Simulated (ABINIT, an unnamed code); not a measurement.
# Ca2H6Ru (Fm-3m): bands and cutoff in G0W0 with ABINIT

Aim: raise bands and screening cutoff together for Ca2H6Ru (Fm-3m) and follow gap and time.

Method: LDA and many-body steps on it, plane waves, in ABINIT 10.8.3.

### 1. The starting structure

Symmetry: Fm-3m, No. 225, cubic system. The conventional cell has a = 7.193 Å, b = 7.193 Å, c = 7.193 Å, α = 90.00°, β = 90.00°, γ = 90.00°. Ca has 12 H at 2.54 Å nearest. Nearest to H lie 1 Ru at 1.71 Å and 4 H at 2.41 Å and 4 Ca at 2.54 Å. Ru has 6 H at 1.71 Å nearest. Farther neighbours are not listed.

The cell and positions are those that the Materials Project relaxed with its own functionals (PBE, PBE+U or r2SCAN), kept fixed.

### 2. Empty states on the mesh, 2×2×2 mesh, 188 bands

This step: ABINIT 10.8.3; DFT, LDA, plane waves, norm-conserving pseudopotentials.

The sums over transitions need many empty states on a uniform mesh; this step solves for them.

Input file run.abi:

```
acell 3*1.0 Angstrom
rprim 
  -0.000000000000 3.596686060000 3.596686060000
  3.596686060000 -0.000000000000 3.596686060000
  3.596686060000 3.596686060000 -0.000000000000
ntypat 3
znucl 20 1 44
natom 9
typat 1 1 2 2 2 2 2 2 3
xred 
  0.750000000000 0.750000000000 0.750000000000
  0.250000000000 0.250000000000 0.250000000000
  0.762900690000 0.762900690000 0.237099310000
  0.237099310000 0.762900690000 0.237099310000
  0.762900690000 0.237099310000 0.237099310000
  0.237099310000 0.237099310000 0.762900690000
  0.762900690000 0.237099310000 0.762900690000
  0.237099310000 0.762900690000 0.762900690000
  0.000000000000 0.000000000000 0.000000000000
pp_dirpath "pseudos"
pseudos "Ca.upf, H.upf, Ru.upf"
ecut 40
ngkpt 2 2 2
nshiftk 1
shiftk 0 0 0
kptopt 1
chksymbreak 0
iscf -2
irdden 1
istwfk *1
nband 188
nbdbuf 16
tolwfr 1e-09
nstep 60
prtvol 0
indata_prefix "in"
outdata_prefix "out"
tmpdata_prefix "tmp"
```

Launch:

```bash
$ OMP_NUM_THREADS=1 mpirun -n 4 abinit run.abi > log
```

Numbers of over 12 decimals in the logs are rounded to 6 here.

Output:

```text
.Version 10.8.3 of ABINIT. v10.8.2 released Aug 2026.

 Symmetries : space group Fm -3 m (#225); Bravais cF (face-center cubic)
[... echo of the input left out ...]
== DATASET  1 ==================================================================
-   mpi_nproc: 4, omp_nthreads: 1 (-1 if OMP is not activated)
-    --> not optimal distribution: autoparal keyword recommended in input file <--

--- !DatasetInfo
iteration_state: {dtset: 1, }
dimensions: {natom: 9, nkpt: 3, mband: 188, nsppol: 1, nspinor: 1, nspden: 1, mpw: 7640, }
cutoff_energies: {ecut:  40.0, pawecutdg:  -1.0, }
[...]
2.70449    2.70449    2.70449    2.73020    2.73020    2.73020    2.75708    2.75708
   2.75708    2.89034    2.89035    2.89039    2.91299    2.91306    2.91310    2.94544
   2.94654    2.94906    2.95587    2.97328
 prteigrs : prtvol=0 or 1, do not print more k-points.

== END DATASET(S) ==============================================================
================================================================================

 -outvars: echo values of variables after computation  --------
            nband         188
             nkpt           3
          spgroup         225
 [... the other variables as echoed above ...]

 Calculation completed.
```

It took 72 s on 4 MPI ranks of Intel Xeon Platinum 8488C (Sapphire Rapids), shared host; peak memory 0.47 GiB; 4.8 min of CPU time.

Numbers from this step:

| Property | Result |
| --- | --- |
| gap | 2.299 eV |
| k of the valence top | 0.5, 0.5, 0 |
| k of the conduction bottom | 0.5, 0.5, 0 |
| least direct gap | 2.299 eV |
| k points computed | 3 |
| lowest point of the top converged band, above the valence top | 69.9969 eV |

On this mesh the gap is 2.299 eV.

The density comes from a self-consistent run that is not shown.

### 3. Screening, 2×2×2 mesh, 39 bands, screening to 62.6 eV

The RPA dielectric matrix is built and inverted for each q.

This step: RPA screening on LDA, plane waves, norm-conserving pseudopotentials.

run.abi, as its differences from that of step 2:

```diff
@@ -27,10 +27,11 @@
 chksymbreak 0
-iscf -2
-irdden 1
 istwfk *1
-nband 188
-nbdbuf 16
-tolwfr 1e-09
-nstep 60
-prtvol 0
+occopt 1
+irdwfk 1
+optdriver 3
+nband 39
+ecuteps 2.3
+inclvkb 2
+awtr 1
+symchi 1
 indata_prefix "in"
```

Output:

```text
.Version 10.8.3 of ABINIT. v10.8.2 released Aug 2026.

 Symmetries : space group Fm -3 m (#225); Bravais cF (face-center cubic)
[... echo of the input left out ...]
== DATASET  1 ==================================================================
-   mpi_nproc: 4, omp_nthreads: 1 (-1 if OMP is not activated)

--- !DatasetInfo
iteration_state: {dtset: 1, }
dimensions: {natom: 9, nkpt: 3, mband: 39, nsppol: 1, nspinor: 1, nspden: 1, mpw: 7640, }
cutoff_energies: {ecut:  40.0, pawecutdg:  -1.0, }
electrons: {nelect:   4.20000000E+01, charge:   0.00000000E+00, occopt:   1.00000000E+00, tsmear:   1.00000000E-02, }

 SCREENING: Calculation of the susceptibility and dielectric matrices

 Based on a program developped by R.W. Godby, V. Olevano, G. Onida, and L. Reining.
 Incorporated in ABINIT by V. Olevano, G.-M. Rignanese, and M. Torrent.
.Using double precision arithmetic ; gwpc =  8

[... cell and pseudopotentials left out ...]
--------------------------------------------------------------------------------

 ==== K-mesh for the wavefunctions ====
 Number of points in the irreducible wedge :     3
[... list of points left out ...]
 Together with 48 symmetry operations and time-reversal symmetry
 yields     8 points in the full Brillouin Zone.

 ==== Q-mesh for the screening function ====
 Number of points in the irreducible wedge :     3
[... list of points left out ...]
 Together with 48 symmetry operations and time-reversal symmetry
 yields     8 points in the full Brillouin Zone.

 setmesh: FFT mesh size selected  =    36x   36x   36
          total number of points  =        46656

 vcoul_init : cutoff-mode = AUXILIARY_FUNCTION
 q-points for optical limit:   1
     1)      0.000010    0.000020    0.000030

- screening: taking advantage of time-reversal symmetry
- Maximum band index for partially occupied states nbvw = 21
- Remaining bands to be divided among processors   nbcw = 18
- Number of bands treated by each node ~4

 Number of electrons calculated from density =   42.0000; Expected =   42.0000
 average of density, n =  0.066883
 r_s =    1.5283
 omega_plasma =   24.9467 [eV]

 calculating chi0 at frequencies [eV] :
  1    0.000000E+00    0.000000E+00
  2    0.000000E+00    2.494670E+01

--------------------------------------------------------------------------------
  q-point number  1        q = ( 0.000000, 0.000000, 0.000000) [r.l.u.]
--------------------------------------------------------------------------------
[... chi0 elements left out ...]
 For q-point:  0.000010 0.000020 0.000030
  dielectric constant =   5.0543
  dielectric constant without local fields =   5.8688

  Average fulfillment of the sum rule on Im[epsilon] for q-point    1 :     24.36  [%]
[... wings left out ...]
  q-point number  2        q = ( 0.500000, 0.000000, 0.000000) [r.l.u.]
--------------------------------------------------------------------------------
[... chi0 elements left out ...]
  Average fulfillment of the sum rule on Im[epsilon] for q-point    2 :     35.12  [%]

 [... 1 further q-points ...]
```

Elapsed: 5.8 s, on 4 MPI ranks; peak memory 0.88 GiB; 22 s of CPU time.

This step gave:

- ε∞ with local fields, on this mesh, along the program's q direction: 5.054
- the same without local fields: 5.869
- plasma frequency: 24.95 eV
- plane waves in the screening matrix: 113

Local fields lower ε∞ by 14 %. On a Γ-centred mesh this coarse the value itself is usually too large, while a short band sum pulls it down.

### 4. 39 bands, 62.6 eV

The self-energy is evaluated for the states that the input lists, and the levels follow from it, in one-shot runs by the linearised quasiparticle equation.

This step: G0W0 on LDA, plane waves, norm-conserving pseudopotentials.

run.abi, as its differences from that of step 3:

```diff
@@ -30,8 +30,17 @@
 irdwfk 1
-optdriver 3
+optdriver 4
 nband 39
+gwcalctyp 0
+ecutsigx 40
+symsigma 1
+nkptgw 2
+kptgw 
+  0.5000000000 0.5000000000 0.0000000000
+  0.0000000000 0.0000000000 0.0000000000
+bdgw 
+  20 23
+  19 23
 ecuteps 2.3
-inclvkb 2
-awtr 1
-symchi 1
+irdscr 1
+ppmodel 1
 indata_prefix "in"
```

Output:

```text
.Version 10.8.3 of ABINIT. v10.8.2 released Aug 2026.

 Symmetries : space group Fm -3 m (#225); Bravais cF (face-center cubic)
[... echo of the input left out ...]
== DATASET  1 ==================================================================
-   mpi_nproc: 4, omp_nthreads: 1 (-1 if OMP is not activated)

--- !DatasetInfo
iteration_state: {dtset: 1, }
dimensions: {natom: 9, nkpt: 3, mband: 39, nsppol: 1, nspinor: 1, nspden: 1, mpw: 7640, }
cutoff_energies: {ecut:  40.0, pawecutdg:  -1.0, }
electrons: {nelect:   4.20000000E+01, charge:   0.00000000E+00, occopt:   1.00000000E+00, tsmear:   1.00000000E-02, }

 SIGMA: Calculation of the GW corrections

 Based on a program developped by R.W. Godby, V. Olevano, G. Onida, and L. Reining.
 Incorporated in ABINIT by V. Olevano, G.-M. Rignanese, and M. Torrent.
.Using double precision arithmetic ; gwpc =  8

[... cell and pseudopotentials left out ...]
--------------------------------------------------------------------------------

 ==== K-mesh for the wavefunctions ====
 Number of points in the irreducible wedge :     3
[... list of points left out ...]
 Together with 48 symmetry operations and time-reversal symmetry
 yields     8 points in the full Brillouin Zone.

 ==== Q-mesh for screening function ====
 Number of points in the irreducible wedge :     3
[... list of points left out ...]
 Together with 48 symmetry operations and time-reversal symmetry
 yields     8 points in the full Brillouin Zone.

 vcoul_init : cutoff-mode = AUXILIARY_FUNCTION
 q-points for optical limit:   1
     1)      0.000010    0.000020    0.000030
 setmesh: FFT mesh size selected  =    60x   60x   60
          total number of points  =       216000

 Number of electrons calculated from density =   42.0000; Expected =   42.0000
 average of density, n =  0.066883
 r_s =    1.5283
 omega_plasma =   24.9467 [eV]

 === KS Band Gaps ===
  >>>> For spin  1
   Minimum direct gap =   2.2995 [eV], located at k-point      :   0.5000  0.5000  0.0000
   Fundamental gap    =   2.2995 [eV], Top of valence bands at :   0.5000  0.5000  0.0000
                                       Bottom of conduction at :   0.5000  0.5000  0.0000
 SIGMA fundamental parameters:
 PLASMON POLE MODEL  1
 number of plane-waves for SigmaX                 7631
 number of plane-waves for SigmaC and W            113
 number of plane-waves for wavefunctions          7631
 number of bands                                    39
 number of independent spin polarizations            1
 number of spinorial components                      1
 number of k-points in IBZ                           3
 number of q-points in IBZ                           3
 number of symmetry operations                      48
 number of k-points in BZ                            8
 number of q-points in BZ                            8
 number of frequencies for dSigma/dE                 9
 frequency step for dSigma/dE [eV]                0.25
 number of omega for Sigma on real axis              0
 max omega for Sigma on real axis  [eV]           0.00
 zcut for avoiding poles [eV]                     0.10

 EPSILON^-1 parameters (SCR file):
 dimension of the eps^-1 matrix on file            113
 dimension of the eps^-1 matrix used               113
 number of plane-waves for wavefunctions          7631
 number of bands                                    39
 number of q-points in IBZ                           3
 number of frequencies                               2
 number of real frequencies                          1
 number of imag frequencies                          1

 matrix elements of self-energy operator (all in [eV])

 Perturbative Calculation

--- !SelfEnergy_ee
iteration_state: {dtset: 1, }
kpoint     : [   0.500,    0.500,    0.000, ]
spin       : 1
KS_gap     :    2.300
QP_gap     :    3.647
Delta_QP_KS:    1.347
data: !SigmaeeData |
     Band     E0 <VxcDFT>   SigX SigC(E0)      Z dSigC/dE  Sig(E)    E-E0       E
       20   4.296 -18.712 -21.911   4.331   0.773  -0.294 -17.837   0.875   5.170
       21   4.296 -18.712 -21.911   4.331   0.773  -0.294 -17.837   0.875   5.170
       22   6.595 -15.238 -10.103  -2.422   0.819  -0.221 -13.016   2.222   8.817
       23   7.882 -12.575  -6.177  -3.101   0.830  -0.205  -9.839   2.735  10.617

--- !SelfEnergy_ee
iteration_state: {dtset: 1, }
kpoint     : [   0.000,    0.000,    0.000, ]
spin       : 1
KS_gap     :    4.198
QP_gap     :    6.177
Delta_QP_KS:    1.979
data: !SigmaeeData |
     Band     E0 <VxcDFT>   SigX SigC(E0)      Z dSigC/dE  Sig(E)    E-E0       E
       19   4.169 -18.325 -21.631   4.335   0.773  -0.293 -17.529   0.795   4.964
       20   4.169 -18.325 -21.631   4.335   0.773  -0.293 -17.529   0.795   4.964
       21   4.169 -18.325 -21.631   4.335   0.773  -0.293 -17.529   0.795   4.964
       22   8.367 -15.564  -8.951  -3.188   0.810  -0.234 -12.790   2.774  11.141
       23   8.367 -15.564  -8.951  -3.188   0.810  -0.234 -12.790   2.774  11.141

== END DATASET(S) ==============================================================
================================================================================

 -outvars: echo values of variables after computation  --------
           etotal      0.0000000000E+00
            nband          39
             nkpt           3
          spgroup         225
 [... the other variables as echoed above ...]

 Calculation completed.
```

It took 4.5 s on 4 MPI ranks; peak memory 1 GiB.

This step gave:

| Item | Value |
| --- | --- |
| G0W0 gap on the points computed | 3.647 eV |
| starting gap on the mesh | 2.299 eV |
| k of the valence top | 0.5, 0.5, 0 |
| k of the conduction bottom | 0.5, 0.5, 0 |
| Z at the valence top | 0.773 |
| Z at the conduction bottom | 0.819 |
| least direct G0W0 gap on the computed points | 3.647 eV |

The gap on the mesh goes from 2.30 eV to 3.65 eV, a correction of +1.35 eV.

### 5. Screening, 2×2×2 mesh, 82 bands, screening to 114.3 eV

This step: RPA screening on LDA, plane waves, norm-conserving pseudopotentials.

run.abi, as its differences from that of step 4:

```diff
@@ -30,17 +30,8 @@
 irdwfk 1
-optdriver 4
-nband 39
-gwcalctyp 0
-ecutsigx 40
-symsigma 1
-nkptgw 2
-kptgw 
-  0.5000000000 0.5000000000 0.0000000000
-  0.0000000000 0.0000000000 0.0000000000
-bdgw 
-  20 23
-  19 23
-ecuteps 2.3
-irdscr 1
-ppmodel 1
+optdriver 3
+nband 82
+ecuteps 4.2
+inclvkb 2
+awtr 1
+symchi 1
 indata_prefix "in"
```

Output:

```text
.Version 10.8.3 of ABINIT. v10.8.2 released Aug 2026.

 Symmetries : space group Fm -3 m (#225); Bravais cF (face-center cubic)
[... echo of the input left out ...]
== DATASET  1 ==================================================================
-   mpi_nproc: 4, omp_nthreads: 1 (-1 if OMP is not activated)

--- !DatasetInfo
iteration_state: {dtset: 1, }
dimensions: {natom: 9, nkpt: 3, mband: 82, nsppol: 1, nspinor: 1, nspden: 1, mpw: 7640, }
cutoff_energies: {ecut:  40.0, pawecutdg:  -1.0, }
electrons: {nelect:   4.20000000E+01, charge:   0.00000000E+00, occopt:   1.00000000E+00, tsmear:   1.00000000E-02, }

 SCREENING: Calculation of the susceptibility and dielectric matrices

 Based on a program developped by R.W. Godby, V. Olevano, G. Onida, and L. Reining.
 Incorporated in ABINIT by V. Olevano, G.-M. Rignanese, and M. Torrent.
.Using double precision arithmetic ; gwpc =  8

[... cell and pseudopotentials left out ...]
--------------------------------------------------------------------------------

 ==== K-mesh for the wavefunctions ====
 Number of points in the irreducible wedge :     3
[... list of points left out ...]
 Together with 48 symmetry operations and time-reversal symmetry
 yields     8 points in the full Brillouin Zone.

 ==== Q-mesh for the screening function ====
 Number of points in the irreducible wedge :     3
[... list of points left out ...]
 Together with 48 symmetry operations and time-reversal symmetry
 yields     8 points in the full Brillouin Zone.

 setmesh: FFT mesh size selected  =    36x   36x   36
          total number of points  =        46656

 vcoul_init : cutoff-mode = AUXILIARY_FUNCTION
 q-points for optical limit:   1
     1)      0.000010    0.000020    0.000030

- screening: taking advantage of time-reversal symmetry
- Maximum band index for partially occupied states nbvw = 21
- Remaining bands to be divided among processors   nbcw = 61
- Number of bands treated by each node ~15

 Number of electrons calculated from density =   42.0000; Expected =   42.0000
 average of density, n =  0.066883
 r_s =    1.5283
 omega_plasma =   24.9467 [eV]

 calculating chi0 at frequencies [eV] :
  1    0.000000E+00    0.000000E+00
  2    0.000000E+00    2.494670E+01

--------------------------------------------------------------------------------
  q-point number  1        q = ( 0.000000, 0.000000, 0.000000) [r.l.u.]
--------------------------------------------------------------------------------
[... chi0 elements left out ...]
 For q-point:  0.000010 0.000020 0.000030
  dielectric constant =   5.0964
  dielectric constant without local fields =   6.1056

  Average fulfillment of the sum rule on Im[epsilon] for q-point    1 :     50.73  [%]
[... wings left out ...]
  q-point number  2        q = ( 0.500000, 0.000000, 0.000000) [r.l.u.]
--------------------------------------------------------------------------------
[... chi0 elements left out ...]
  Average fulfillment of the sum rule on Im[epsilon] for q-point    2 :     58.46  [%]

 [... 1 further q-points ...]
```

Elapsed: 11 s, on 4 MPI ranks; peak memory 0.95 GiB; 44 s of CPU time.

Numbers from this step:

```
ε∞ with local fields, on this mesh, along the program's q direction : 5.096
the same without local fields                                       : 6.106
plasma frequency                                                    : 24.95 eV
plane waves in the screening matrix                                 : 259
```

(Continued in part 2 of 2.)

[Paths, hosts, dates, memory and timing lines, banners, echoed tables and standing remarks are left out of the program output.]

[Logs are printed without paths, hosts, clocks, repeated set-up lines and the standing remarks that a program may print on its own settings, such as how far it seeks lower states.]

[Runs of the session that timed out or met a known fault of the program may be left out.]

[Hosts, paths, dates, database ids (printed as entryN), source tags and the programs' standing remarks are cut or masked in the printed files.]

[G0W0 gaps are taken among the corrected bands and points alone; a level outside them can change the order at an edge.]

[Where the unnamed code stands beside ABINIT at settings called matched, ABINIT's density can come from a denser mesh and the files from another edition; pairs whose starting gaps differed by over 0.03 eV were left out, so agreement reads better than it is.]
